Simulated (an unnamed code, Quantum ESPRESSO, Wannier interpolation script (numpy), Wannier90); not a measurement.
## NaTiS2: intrinsic Hall effects

Aim: the intrinsic anomalous Hall and Nernst conductivities of NaTiS2, and how far they are converged.

Method: PBEsol, plane waves, spinors with spin–orbit coupling; Wannier interpolation on the unnamed code's states.

### 1. Set-up

It takes space group R-3m (No. 166, trigonal). The conventional cell has a = 3.469 Å, b = 3.469 Å, c = 20.580 Å, α = 90.00°, β = 90.00°, γ = 120.00°. Nearest to Na lie 6 S at 2.98 Å. Nearest to Ti lie 6 S at 2.35 Å. Nearest to S lie 3 Ti at 2.35 Å and 3 Na at 2.98 Å. Farther neighbours and most contacts between anions are not listed.

The cell is taken from the Crystallography Open Database. 

### 2. Self-consistent run

Without spin–orbit coupling the anomalous Hall conductivity of a collinear magnet vanishes, so the run uses two-component states. It also sets the energy scale for the windows of the Wannier step. With the coupling on, the direction of the moments lowers the symmetry and decides which components may be finite. A path through the zone is solved too, as a test for the model.

Starting order: parallel moments, majority spin along (0.00, 0.00, 1.00).

input.yaml reads:

```yaml
crystal:
  lattice:
    - [1.7345, 1.0014140419, 6.86]
    - [-1.7345, 1.0014140419, 6.86]
    - [0.0, -2.0028280838, 6.86]
  atoms:
    - { symbol: Na, position: [0.5, 0.5, 0.5] }
    - { symbol: Ti, position: [0.0, 0.0, 0.0], spin: 1.0, spin_axis: [0.0, 0.0, 1.0] }
    - { symbol: S, position: [0.274, 0.274, 0.274] }
    - { symbol: S, position: [0.726, 0.726, 0.726] }
kpoints:
  mp_grid: { grid: [6, 6, 6] }
  band_path:
    path:
      - [0.0, 0.0, 0.0]
      - [0.5, 0.5, 0.5]
      - [0.8191268082, 0.1808731918, 0.5]
      - [0.5, -0.1808731918, 0.1808731918]
      - [0.5, 0.0, 0.0]
      - [0.0, 0.0, 0.0]
    npoints: 15
scf:
  occupations: { method: fermi_dirac, width: 0.05 }
  n_extra_bands: 13
  max_iter: 120
hamiltonian:
  xc: pbesol
  pseudopotentials: { kind: nc_fr }
magnetization:
  noncollinear: true
  spin_orbit: true
basis:
  ecutwfc: 840.0
output:
  write_bands: true
  eigenvalues: true
checkpoint:
  write: ck
```

Started as:

```
> dft run input.yaml --threads 4 --pin off --max-ram 9216MiB --backend cpu --events-out ev --progress --plain --runs-dir out
```

Numbers of over 12 decimals in the logs are rounded to 6 here.

Log:

```text
Warning: basis.ecutwfc = 840 eV is below the records' recommended 1197.300995 eV, and the density's cutoff is lower with it unless basis.ecutrho_ratio is high enough to keep the records' density cutoff: compare with a run at a higher cutoff
basis.fft_grid_basis auto: the FFT boxes are laid along the combinations [[1, 0, -1], [0, 1, -1], [0, 0, 1]] of the cell's own vectors, 3.469, 3.469 and 7.146 Å long. The dense box has 36×36×72 points. Along the cell's own vectors, as sized, it would have 72×72×72, 4.00 times as many. Of the 6 symmetry operations that the crystal satisfies within crystal.symmetry.tolerance (time reversal apart; of a slab, those that  [...]
scf.n_extra_bands = 13 over 33 filled bands (N_el = 33.0): the run solves 46 bands
Engine: dft, x86_64-unknown-linux-gnu
Pseudopotentials: kind: nc_fr
Pseudopotential: Na, nc_fr, valence charge 9, recommended cutoff 1197.300995 eV (normal), Na.nc_fr.paw (PseudoDojo's, or run here from an input of PseudoDojo's: the run reads no file of this project's for it)
Pseudopotential: Ti, nc_fr, valence charge 12, recommended cutoff 1142.878222 eV (normal), Ti.nc_fr.paw (PseudoDojo's, or run here from an input of PseudoDojo's: the run reads no file of this project's for it)
Pseudopotential: S, nc_fr, valence charge 6, recommended cutoff 707.496042 eV (normal), S.nc_fr.paw (PseudoDojo's, or run here from an input of PseudoDojo's: the run reads no file of this project's for it)
Functional definition: PBEsol
  exchange = pbesol_x
  correlation = pbesol_c
Crystal: 4 atoms, lattice volume = 71.493 Å³
Basis set: ecut = 840 eV, 3975 PW (Γ), FFT grids on a1−a3, a2−a3, a3
Bands: 46, of which v1, the nominal top of the filled ones, is band 33 counted from 1 (32 counted from 0)
Symmetry: 6 space group operations + 6 with time reversal
Magnetic group: BNS 166.101 (UNI 1331), of the structure as read, at distance tolerance 4.2e-5 Å
k-points: 32 of 216 (time reversal used)
Projection manifold: j_resolved (fully-relativistic pseudo-atomic orbitals)
Non-local potential: Na, projectors of the file, l = 0: 2, l = 1: 4
Non-local potential: Ti, projectors of the file, l = 0: 2, l = 1: 4, l = 2: 4
Non-local potential: S, projectors of the file, l = 0: 2, l = 1: 4, l = 2: 4
Initial density: superposition of atomic densities (chi_scale 0.1, normalization cell, long waves kept (reshape's long-wave potential 0.30 eV rms))
Starting moments: Σ|m| = 1 μB on 1 of 4 sites
Initial wavefunctions: pseudopotential atomic-orbital guess
Functional: x = pbesol(κ = 0.804, μ = 0.123457), c = pbesol(β = 0.046)
SCF iter   1: F=—  HF=-3460.049160 eV  |F-HF|=—  |Δ(HF+E_count)|=         —  Δρ=5.56e-2  dr2=2.03e0  dr2_m=2.34e-1  ethr=3.10e-3  |M|=6.53e-1 ∫|m|=6.94e-1 μB  |m|>n=0.0e0 m-floor=0.0e0 τ_xc=0.0e0 mc-row=0.0e0  β_m=0.30  ⟨swp⟩=8.7  Hψ=7947  notcnv=0  defer=19
preconditioner: auto → Kerker (q_TF=auto, 2.398 Å⁻¹)  [metal: Δε(μ)=0.018 eV  Ē_g=8.730 eV  σ=0.050 eV  W_gap=0.09  n_scr=16 (ndim 8)  ℏωp=18.1 eV  f_vac=0.000  D(μ)=2.79/eV (n_scr^D=28)]
spin=Noncollinear: Kerker preconditioning applied to the charge; magnetization (m_x, m_y, m_z) channels mix plain (no charge-response kernel on spin).
SCF iter   2: F=—  HF=-3459.739468 eV  |F-HF|=—  |Δ(HF+E_count)|=   3.10e-1  Δρ=3.71e-2  dr2=1.03e0  dr2_m=1.16e-1  ethr=3.10e-3  |M|=6.45e-1 ∫|m|=6.89e-1 μB  |m|>n=0.0e0 m-floor=0.0e0 τ_xc=3.5e-5 mc-row=0.0e0  β_m=0.30  ⟨swp⟩=1.8  Hψ=1786  notcnv=0  defer=55
SCF iter   3: F=—  HF=-3459.437429 eV  |F-HF|=—  |Δ(HF+E_count)|=   3.02e-1  Δρ=1.82e-2  dr2=1.65e-1  dr2_m=5.43e-2  ethr=3.10e-3  |M|=6.47e-1 ∫|m|=6.97e-1 μB  |m|>n=0.0e0 m-floor=0.0e0 τ_xc=6.2e-5 mc-row=0.0e0  β_m=0.30  ⟨swp⟩=3.0  Hψ=2869  notcnv=0  defer=55
SCF iter   4: F=—  HF=-3459.410308 eV  |F-HF|=—  |Δ(HF+E_count)|=   2.71e-2  Δρ=1.45e-2  dr2=6.63e-2  dr2_m=3.44e-2  ethr=5.00e-4  |M|=6.24e-1 ∫|m|=6.70e-1 μB  |m|>n=0.0e0 m-floor=0.0e0 τ_xc=8.4e-5 mc-row=0.0e0  β_m=0.30  ⟨swp⟩=2.9  Hψ=1911  notcnv=0  defer=82
SCF iter   5: F=—  HF=-3459.401198 eV  |F-HF|=—  |Δ(HF+E_count)|=   9.11e-3  Δρ=1.07e-2  dr2=1.23e-2  dr2_m=1.88e-2  ethr=2.01e-4  |M|=6.16e-1 ∫|m|=6.61e-1 μB  |m|>n=0.0e0 m-floor=0.0e0 τ_xc=9.7e-5 mc-row=0.0e0  β_m=0.30  ⟨swp⟩=3.0  Hψ=2093  notcnv=0  defer=77
SCF iter   6: F=—  HF=-3459.402103 eV  |F-HF|=—  |Δ(HF+E_count)|=   9.05e-4  Δρ=8.23e-3  dr2=2.18e-3  dr2_m=1.11e-2  ethr=3.72e-5  |M|=6.07e-1 ∫|m|=6.51e-1 μB  |m|>n=0.0e0 m-floor=0.0e0 τ_xc=1.1e-4 mc-row=0.0e0  β_m=0.30  ⟨swp⟩=2.0  Hψ=2440  notcnv=0  defer=77
SCF iter   7: F=—  HF=-3459.404083 eV  |F-HF|=—  |Δ(HF+E_count)|=   1.98e-3  Δρ=6.37e-3  dr2=2.91e-4  dr2_m=6.65e-3  ethr=6.61e-6  |M|=5.98e-1 ∫|m|=6.40e-1 μB  |m|>n=0.0e0 m-floor=0.0e0 τ_xc=1.2e-4 mc-row=0.0e0  β_m=0.30  ⟨swp⟩=2.3  Hψ=2410  notcnv=0  defer=77
SCF iter   8: F=—  HF=-3459.405007 eV  |F-HF|=—  |Δ(HF+E_count)|=   9.24e-4  Δρ=4.97e-3  dr2=9.50e-5  dr2_m=4.05e-3  ethr=8.82e-7  |M|=5.91e-1 ∫|m|=6.31e-1 μB  |m|>n=0.0e0 m-floor=0.0e0 τ_xc=1.2e-4 mc-row=0.0e0  β_m=0.30  ⟨swp⟩=2.5  Hψ=2623  notcnv=0  defer=77
Mixer restart at iter 8: flushing history
spin-set hold released at iteration 8 (site moments contracting): the magnetisation degrees of freedom join the quasi-Newton model from the next iteration; the mixer history was flushed
SCF iter   9: F=—  HF=-3459.405600 eV  |F-HF|=—  |Δ(HF+E_count)|=   5.93e-4  Δρ=3.91e-3  dr2=8.18e-5  dr2_m=2.50e-3  ethr=2.88e-7  |M|=5.84e-1 ∫|m|=6.24e-1 μB  |m|>n=0.0e0 m-floor=0.0e0 τ_xc=1.3e-4 mc-row=0.0e0  β_m=0.60  ⟨swp⟩=2.2  Hψ=2355  notcnv=0  defer=77
SCF iter  10: F=—  HF=-3459.406648 eV  |F-HF|=—  |Δ(HF+E_count)|=   1.05e-3  Δρ=8.61e-4  dr2=2.63e-5  dr2_m=1.21e-4  ethr=2.48e-7  |M|=5.54e-1 ∫|m|=5.88e-1 μB  |m|>n=0.0e0 m-floor=0.0e0 τ_xc=1.4e-4 mc-row=0.0e0  β_m=0.82  ⟨swp⟩=3.0  Hψ=2791  notcnv=0  defer=77
SCF iter  11: F=—  HF=-3459.406827 eV  |F-HF|=—  |Δ(HF+E_count)|=   1.79e-4  Δρ=5.21e-4  dr2=3.32e-5  dr2_m=4.44e-5  ethr=7.98e-8  |M|=5.33e-1 ∫|m|=5.64e-1 μB  |m|>n=0.0e0 m-floor=0.0e0 τ_xc=1.4e-4 mc-row=0.0e0  β_m=0.91  ⟨swp⟩=3.0  Hψ=2719  notcnv=0  defer=77
SCF iter  12: F=—  HF=-3459.406942 eV  |F-HF|=—  |Δ(HF+E_count)|=   1.14e-4  Δρ=2.36e-4  dr2=4.88e-5  dr2_m=6.79e-6  ethr=7.98e-8  |M|=5.09e-1 ∫|m|=5.37e-1 μB  |m|>n=0.0e0 m-floor=0.0e0 τ_xc=1.4e-4 mc-row=0.0e0  β_m=0.79  ⟨swp⟩=3.0  Hψ=2887  notcnv=0  defer=77
SCF iter  13: F=—  HF=-3459.406961 eV  |F-HF|=—  |Δ(HF+E_count)|=   1.98e-5  Δρ=1.13e-4  dr2=4.84e-6  dr2_m=2.09e-6  ethr=7.98e-8  |M|=4.94e-1 ∫|m|=5.20e-1 μB  |m|>n=0.0e0 m-floor=0.0e0 τ_xc=1.4e-4 mc-row=0.0e0  β_m=0.90  ⟨swp⟩=2.8  Hψ=2532  notcnv=0  defer=77
SCF iter  14: F=—  HF=-3459.406968 eV  |F-HF|=—  |Δ(HF+E_count)|=   6.91e-6  Δρ=2.74e-5  dr2=2.69e-6  dr2_m=3.17e-8  ethr=1.47e-8  |M|=4.81e-1 ∫|m|=5.06e-1 μB  |m|>n=0.0e0 m-floor=0.0e0 τ_xc=1.3e-4 mc-row=0.0e0  β_m=0.95  ⟨swp⟩=3.0  Hψ=2724  notcnv=0  defer=77
SCF iter  15: F=—  HF=-3459.406968 eV  |F-HF|=—  |Δ(HF+E_count)|=   5.49e-7  Δρ=1.12e-5  dr2=2.68e-7  dr2_m=2.06e-8  ethr=8.16e-9  |M|=4.83e-1 ∫|m|=5.08e-1 μB  |m|>n=0.0e0 m-floor=0.0e0 τ_xc=1.3e-4 mc-row=0.0e0  β_m=0.97  ⟨swp⟩=2.0  Hψ=1725  notcnv=0  defer=77
SCF iter  16: F=—  HF=-3459.406968 eV  |F-HF|=—  |Δ(HF+E_count)|=   1.74e-9  Δρ=6.18e-6  dr2=6.84e-9  dr2_m=6.26e-9  ethr=3.03e-10  |M|=4.82e-1 ∫|m|=5.07e-1 μB  |m|>n=0.0e0 m-floor=0.0e0 τ_xc=1.3e-4 mc-row=0.0e0  β_m=0.99  ⟨swp⟩=12.1  Hψ=5853  notcnv=0
SCF iter  17: F=—  HF=-3459.406968 eV  |F-HF|=—  |Δ(HF+E_count)|=   2.40e-8  Δρ=1.83e-6  dr2=4.68e-10  dr2_m=5.52e-10  ethr=2.07e-11  |M|=4.82e-1 ∫|m|=5.06e-1 μB  |m|>n=0.0e0 m-floor=0.0e0 τ_xc=1.3e-4 mc-row=0.0e0  β_m=0.99  ⟨swp⟩=3.9  Hψ=4008  notcnv=0
SCF iter  18: F=-3459.406968 eV  HF=-3459.406968 eV  |F-HF|=2.77e-11  |Δ(HF+E_count)|=   2.16e-9  Δρ=2.97e-7  dr2=2.90e-11  dr2_m=1.46e-11  ethr=1.42e-12  |M|=4.81e-1 ∫|m|=5.06e-1 μB  |m|>n=0.0e0 m-floor=0.0e0 τ_xc=1.3e-4 mc-row=0.0e0  ⟨swp⟩=4.4  Hψ=4356  notcnv=0
SCF 1 converged in 18 iterations: F = -3459.406968 eV  dr2 = 2.90e-11
NSCF: frozen V_eff on 76 k-points
SCF converged after 18 iterations
Magnetization: |M| = 0.4813 μB,  M = (+0.0000, +0.0000, +0.4813) μB
Absolute magnetization: 0.5062 μB (∫|m|)
  site 0: m = (+0.0000, +0.0000, +0.0052) μB, |m| = 0.0052 μB  (R = 1.23 Å)
  site 1: m = (-0.0000, +0.0000, +0.3122) μB, |m| = 0.3122 μB  (R = 0.97 Å)
  site 2: m = (+0.0000, +0.0000, +0.0033) μB, |m| = 0.0033 μB  (R = 0.97 Å)
  site 3: m = (-0.0000, +0.0000, +0.0033) μB, |m| = 0.0033 μB  (R = 0.97 Å)
Free energy (F): -3459.406968 eV
Harris-Foulkes:  -3459.406968 eV  (|F-HF|=2.77e-11)
Internal energy: -3459.383574 eV  (E = F + TS)
E sigma→0 (E₀):  -3459.395271 eV
Entropy (-TS):   -0.023393 eV (-5.848 meV/atom)
Fermi energy:    9.020055 eV
--- Per-component energies (eV) ---
  E_band       = -383.279012
  E_kinetic    = 1610.396280
  E_local      = -3146.939812  (includes V_loc(G=0)·N_el)
  E_nonlocal   = -304.504871
  E_hartree    = 1066.393460
  E_xc         = -595.196384
  E_vxc        = -675.017700  (∫ρ·V_xc dr)
  E_ewald      = -2089.532248
  E_smearing   = -0.023393  (= −TS)
  E_closure    = -0.000000  (closes the sum)
  Σ components = -3459.406968   (vs F -3459.406968, Δ=0.00e0)
--- Band table (eV; the first three rows and the last of 32) ---
  k-point 0: bands = [... 29 lower, 7.6068, 7.6667, 7.6829, 8.7037, 8.7077, 8.9616, 9.0730, 9.0750, ... 9 higher]
  k-point 1: bands = [... 29 lower, 6.8721, 7.0100, 7.0334, 8.8331, 9.1704, 9.3899, 9.4921, 9.6693, ... 9 higher]
  k-point 2: bands = [... 29 lower, 6.1266, 6.3775, 6.4227, 8.6217, 8.9465, 9.8411, 10.1247, 10.1834, ... 9 higher]
  k-point 31: bands = [... 29 lower, 7.5788, 7.6395, 7.6560, 8.7099, 8.7138, 9.0775, 9.0816, 9.9174, ... 9 higher]
```

Elapsed: 61 s, on 4 threads of Intel Xeon at 2.70GHz, shared host; peak memory 1.1 GiB.

In the SCF lines HF is the Harris–Foulkes energy and dr2 the Hartree energy of the density residual, in eV; the loop may stop once dr2 is under the threshold and the program's other checks hold. Hψ counts applications of the Hamiltonian.

Numbers from this step:

```
Fermi energy  : 9.020 eV
magnetization : 0.4813 μB
```

Spin moment about the atom, smooth weight 0.5 Å wide by atom:

| atom | x (μB) | y (μB) | z (μB) | size |
| --- | --- | --- | --- | --- |
| Na1 | 0.000 | 0.000 | 0.005 | 0.005 |
| Ti2 | 0.000 | 0.000 | 0.324 | 0.324 |
| S3 | 0.000 | 0.000 | 0.025 | 0.025 |
| S4 | 0.000 | 0.000 | 0.025 | 0.025 |

The run ends ferromagnetic, in the typed pattern.

The cutoff lies under the one recommended for these potentials, to save time; total energies need not be converged at it.

### 3. Wannier functions

The dense sums are done on a tight-binding model made from this coarse mesh. The frozen window covers the Fermi energy, where the model has to be best; the outer window reaches high to give the trial orbitals states to project on.

Trial orbitals: Ti 4s, Ti 3d, S 3s and S 3p (28 spinor functions). The windows are counted from the Fermi energy of the run before: outer to 10.0 eV above it, frozen to 2.0 eV.

input.yaml, the sections that differ from step 2:

```yaml
kpoints:
  mp_grid: { grid: [6, 6, 6] }
checkpoint:
  read: ck
  post_process_only: true
output:
  wannier:
    kmesh: [4, 4, 4]
    projections:
      - { species: Ti, l: s, shell: 4 }
      - { species: Ti, l: d, shell: 3 }
      - { species: S, l: s, shell: 3 }
      - { species: S, l: p, shell: 3 }
    seedname: w
    disentanglement:
      window: [-6.27, 19.02]
      frozen_window: [-6.27, 11.02]
      conv_tol: 1.0e-07
      mix: 1.0
    minimise: true
    conv_tol: 1.0e-05
    max_iter: 1500
    write_tb: true
    ahc: { kmesh: [16, 16, 16], sigma_tolerance_s_per_cm: 50.0 }
# crystal, scf, hamiltonian, magnetization, basis: as in step 2
```

Log:

```text
[...]
Crystal: 4 atoms, lattice volume = 71.493 Å³
Basis set: ecut = 840 eV, 3975 PW (Γ), FFT grids on a1−a3, a2−a3, a3
Bands: 46, of which v1, the nominal top of the filled ones, is band 33 counted from 1 (32 counted from 0)
Symmetry: 6 space group operations + 6 with time reversal
[...]
k-points: 32 of 216 (time reversal used)
Projection manifold: j_resolved (fully-relativistic pseudo-atomic orbitals)
[...]
Stability of the state it starts from, as read at its close in the noncollinear treatment: not read negative (Ritz values of 1 − χ₀K, real part plus size of imaginary part, from 0.18 to 0.20, by its mixing steps under the symmetry group of the SCF that read it)
Starting moments: Σ|m| = 1 μB on 1 of 4 sites; this step starts from the density that it was given
[...]
NSCF: frozen V_eff on 32 k-points
SCF 1: post-processed at a frozen density
[...]
WARN: eigensolver did not converge (k=1): 1 band(s) unlocked after 20 sweeps at ethr=1.39e-12 eV (storage-precision floor; scheduled 1.00e-12 eV) (lowest unlocked band 44, counted from 0; max residual 5.85e-6 eV among the unlocked bands, 5.85e-6 eV over every band; other slots of this pass that fall short are told together in one closing line; warning suppressed until the next SCF loop or pass starts)
WARN: eigensolver did not converge in 8 slots of this pass, the one above among them; of largest residual over every band (k=13): 2 band(s) unlocked (lowest unlocked band 44, counted from 0; max residual 1.12e-4 eV among the unlocked bands, 1.12e-4 eV over every band); of lowest unlocked band (k=1): band 44
the Wannier pass solved 16 of the 64 points of its mesh, and has the states at the others by symmetry: states obtained by the crystal's operations at points that were solved too leave a residual of 4.12e-13 eV (read by the count's bands and the next), within 1.11e-5 eV
[...]
post-processed at a frozen density (a non-self-consistent diagonalisation pass)
Frozen density: held to its close (this run's Kohn–Sham map moves it by 0.998 times the closing residual that it is held to, a close tighter than 2.5e-8 e/Å³ being held as that figure; up to 4 times is held)
Magnetization: |M| = 0.4813 μB,  M = (+0.0000, +0.0000, +0.4813) μB
Absolute magnetization: 0.5062 μB (∫|m|)
  site 0: m = (-0.0000, +0.0000, +0.0052) μB, |m| = 0.0052 μB  (R = 1.23 Å)
  site 1: m = (-0.0000, +0.0000, +0.3122) μB, |m| = 0.3122 μB  (R = 0.97 Å)
  site 2: m = (-0.0000, +0.0000, +0.0033) μB, |m| = 0.0033 μB  (R = 0.97 Å)
  site 3: m = (+0.0000, +0.0000, +0.0033) μB, |m| = 0.0033 μB  (R = 0.97 Å)
Free energy (F): -3459.406968 eV
[...]
Internal energy: -3459.383574 eV  (E = F + TS)
E sigma→0 (E₀):  -3459.395271 eV
Entropy (-TS):   -0.023393 eV (-5.848 meV/atom)
Fermi energy:    9.020055 eV
[...]
--- Band table (eV; the first three rows and the last of 32) ---
  k-point 0: bands = [... 29 lower, 7.6068, 7.6667, 7.6829, 8.7037, 8.7077, 8.9616, 9.0730, 9.0750, ... 9 higher]
  k-point 1: bands = [... 29 lower, 6.8721, 7.0100, 7.0334, 8.8331, 9.1704, 9.3899, 9.4921, 9.6693, ... 9 higher]
  k-point 2: bands = [... 29 lower, 6.1266, 6.3775, 6.4227, 8.6217, 8.9465, 9.8411, 10.1247, 10.1834, ... 9 higher]
  k-point 31: bands = [... 29 lower, 7.5788, 7.6395, 7.6560, 8.7099, 8.7138, 9.0775, 9.0816, 9.9174, ... 9 higher]
Wannier search: line search 1 of at most 1500: gauge-dependent spread (as the search counts it) 55.9348671 Å², largest recent change 1.8e1 Å² and fall left 1.4e1 Å² against conv_tol 1.0e-5 Å², 0 stops escaped
WARN: <dir> 3042 periodic images of 2846 elements of H(R) lie 4.88e-4 to 1.95e-3 Å beyond their element's nearest image, near the 9.77e-4 Å window within which an element is shared among its images; whether they share it moves the interpolated H(k) by 2.0e-1 eV (Frobenius norm, root mean square over the Brillouin zone); at the model's own mesh points H(k) does not change
```

Elapsed: 69 s, on 4 threads; peak memory 0.93 GiB; 4.2 min of CPU time.

This step gave:

| Item | Value |
| --- | --- |
| gauge-invariant spread | 45.54 Å² |
| total spread | 55.75 Å² |
| line searches of the spread | 58 |
| subspace iterations | 325 |
| mean miss of frozen states between mesh points | 0.008154 eV |

w.ahc.toml

```text
mesh = [16, 16, 16]
sigma_tolerance_s_per_cm = 50.0
# the errors of sigma are of its sum over the zone: they say nothing of the Wannier model that is summed
dis_n_iter = 325
dis_converged = true
minimise_n_iter = 58
minimise_converged = true
minimise_end = "settled"
b_vectors_match_mmn = true
fermi_source = "both-meshes"

[[fermi]]
fermi_ev = 9.0102
sigma_source = "wannier-interpolation"
sigma_s_per_cm = [-7.9648, 6.8247, -52.9092]

[fermi.scan]
fermi_ev = 9.0102
bz_sum = "stratified"
sigma_s_per_cm = [-7.9648, 6.8247, -52.9092]
sigma_error_s_per_cm = [6.2617, 6.1299, 18.1971]
stratified_sigma_s_per_cm = [-7.9648, 6.8247, -52.9092]
stratified_standard_error_s_per_cm = [6.2617, 6.1299, 18.1971]
near_crossing_error_s_per_cm = 37.6274
filled_states_min_max = [16, 19]
cells_refined = 0

[fermi.scan.terms_ang2]
omega_bar = [-0.0009, -0.0013, 0.0011]
d_a = [-0.0032, 0.0014, -0.0001]
d_d = [0.0276, -0.0201, 0.1544]
```

The run warns that some states missed the solver's threshold; the test on the path below shows whether that reached the model.

[end of part 1 of 2]

[Logs and program files are shortened in this print: banners, set-up blocks, solver, clock and traceback lines can be left out without a mark of their own.]

[Logs are printed without paths, hosts, clocks, repeated set-up lines and the standing remarks that a program may print on its own settings, such as how far it seeks lower states.]

[Hosts, paths, dates, database ids (printed as entryN), source tags and the programs' standing remarks are cut or masked in the printed files.]

[Where a cell is said to come from a database of computed structures, the database is the Materials Project.]

[Lattice constants of own cells that a recipe calls measured were typed without a cited source.]

[This study's Quantum ESPRESSO runs used version 7.5.]
